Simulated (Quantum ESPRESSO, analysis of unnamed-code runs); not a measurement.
Records of electronic-structure calculations.

**Vibrations at H_S in SrAl2S4 (Cccm) from displaced atoms (Quantum ESPRESSO)**

The cell holds 56 atoms: 8 Sr, 16 Al, 31 S and 1 H. Cell: a = 14.691 Å, b = 11.974 Å, c = 11.935 Å, α = 75.8°, β = 52.2°, γ = 52.0°. It derives from SrAl2S4. Nearest the centre at fractional (0.324, 0.676, 0.591): H26 at 0.71 Å, Al13 at 2.28 Å, Al10 at 2.43 Å, S30 at 3.17 Å, Sr2 at 3.22 Å, Sr6 at 3.22 Å, S29 at 3.57 Å, S31 at 3.65 Å. The cell carries charge +1.

```
method               : Quantum ESPRESSO plane-wave DFT, PBEsol, GBRV 1.5 PBEsol potentials; relaxation of all atoms of a defect supercell at fixed charge in a uniform background (and 2 further levels or steps)
program              : Quantum ESPRESSO 7.5 and analysis of the unnamed code runs 0.2.0
settings of one run  : cutoff 612.256 eV, 165 bands, valence Al: 3.0, Sr: 10.0, H: 1.0, S: 6.0 e, potential kinds Al: us, Sr: us, H: us, S: us
cost                 : 25 runs, 67 min in all on 4 MPI ranks of Arm Neoverse V1, shared host (the runs of this entry)
notes                : The cell carries charge +1 in a uniform background. The program’s warnings: negative rho. Limits: harmonic modes at zero temperature, one cell at the zone centre, and PBEsol’s own bond lengths, which move frequencies by a few per cent; hydrogen in a bridge or a short hydrogen bond is strongly anharmonic, and modes on the outer displaced atoms depend on the cut.
atoms displaced      : 4
highest modes        : 1206, 951, 621, 510 cm⁻¹
highest mode lies on : H26, share 0.98
```

The highest mode lies at 1206 cm⁻¹, with a share of 0.98 on H26. In the relaxed cell the nearest neighbours of H26 are Al13 at 1.80 Å, Al10 at 1.90 Å and S29 at 2.86 Å.

[Logs are printed without paths, hosts, clocks, repeated set-up lines and the standing remarks that a program may print on its own settings, such as how far it seeks lower states.]

[Hosts, paths, dates, database ids (printed as entryN), source tags and the programs' standing remarks are cut or masked in the printed files.]
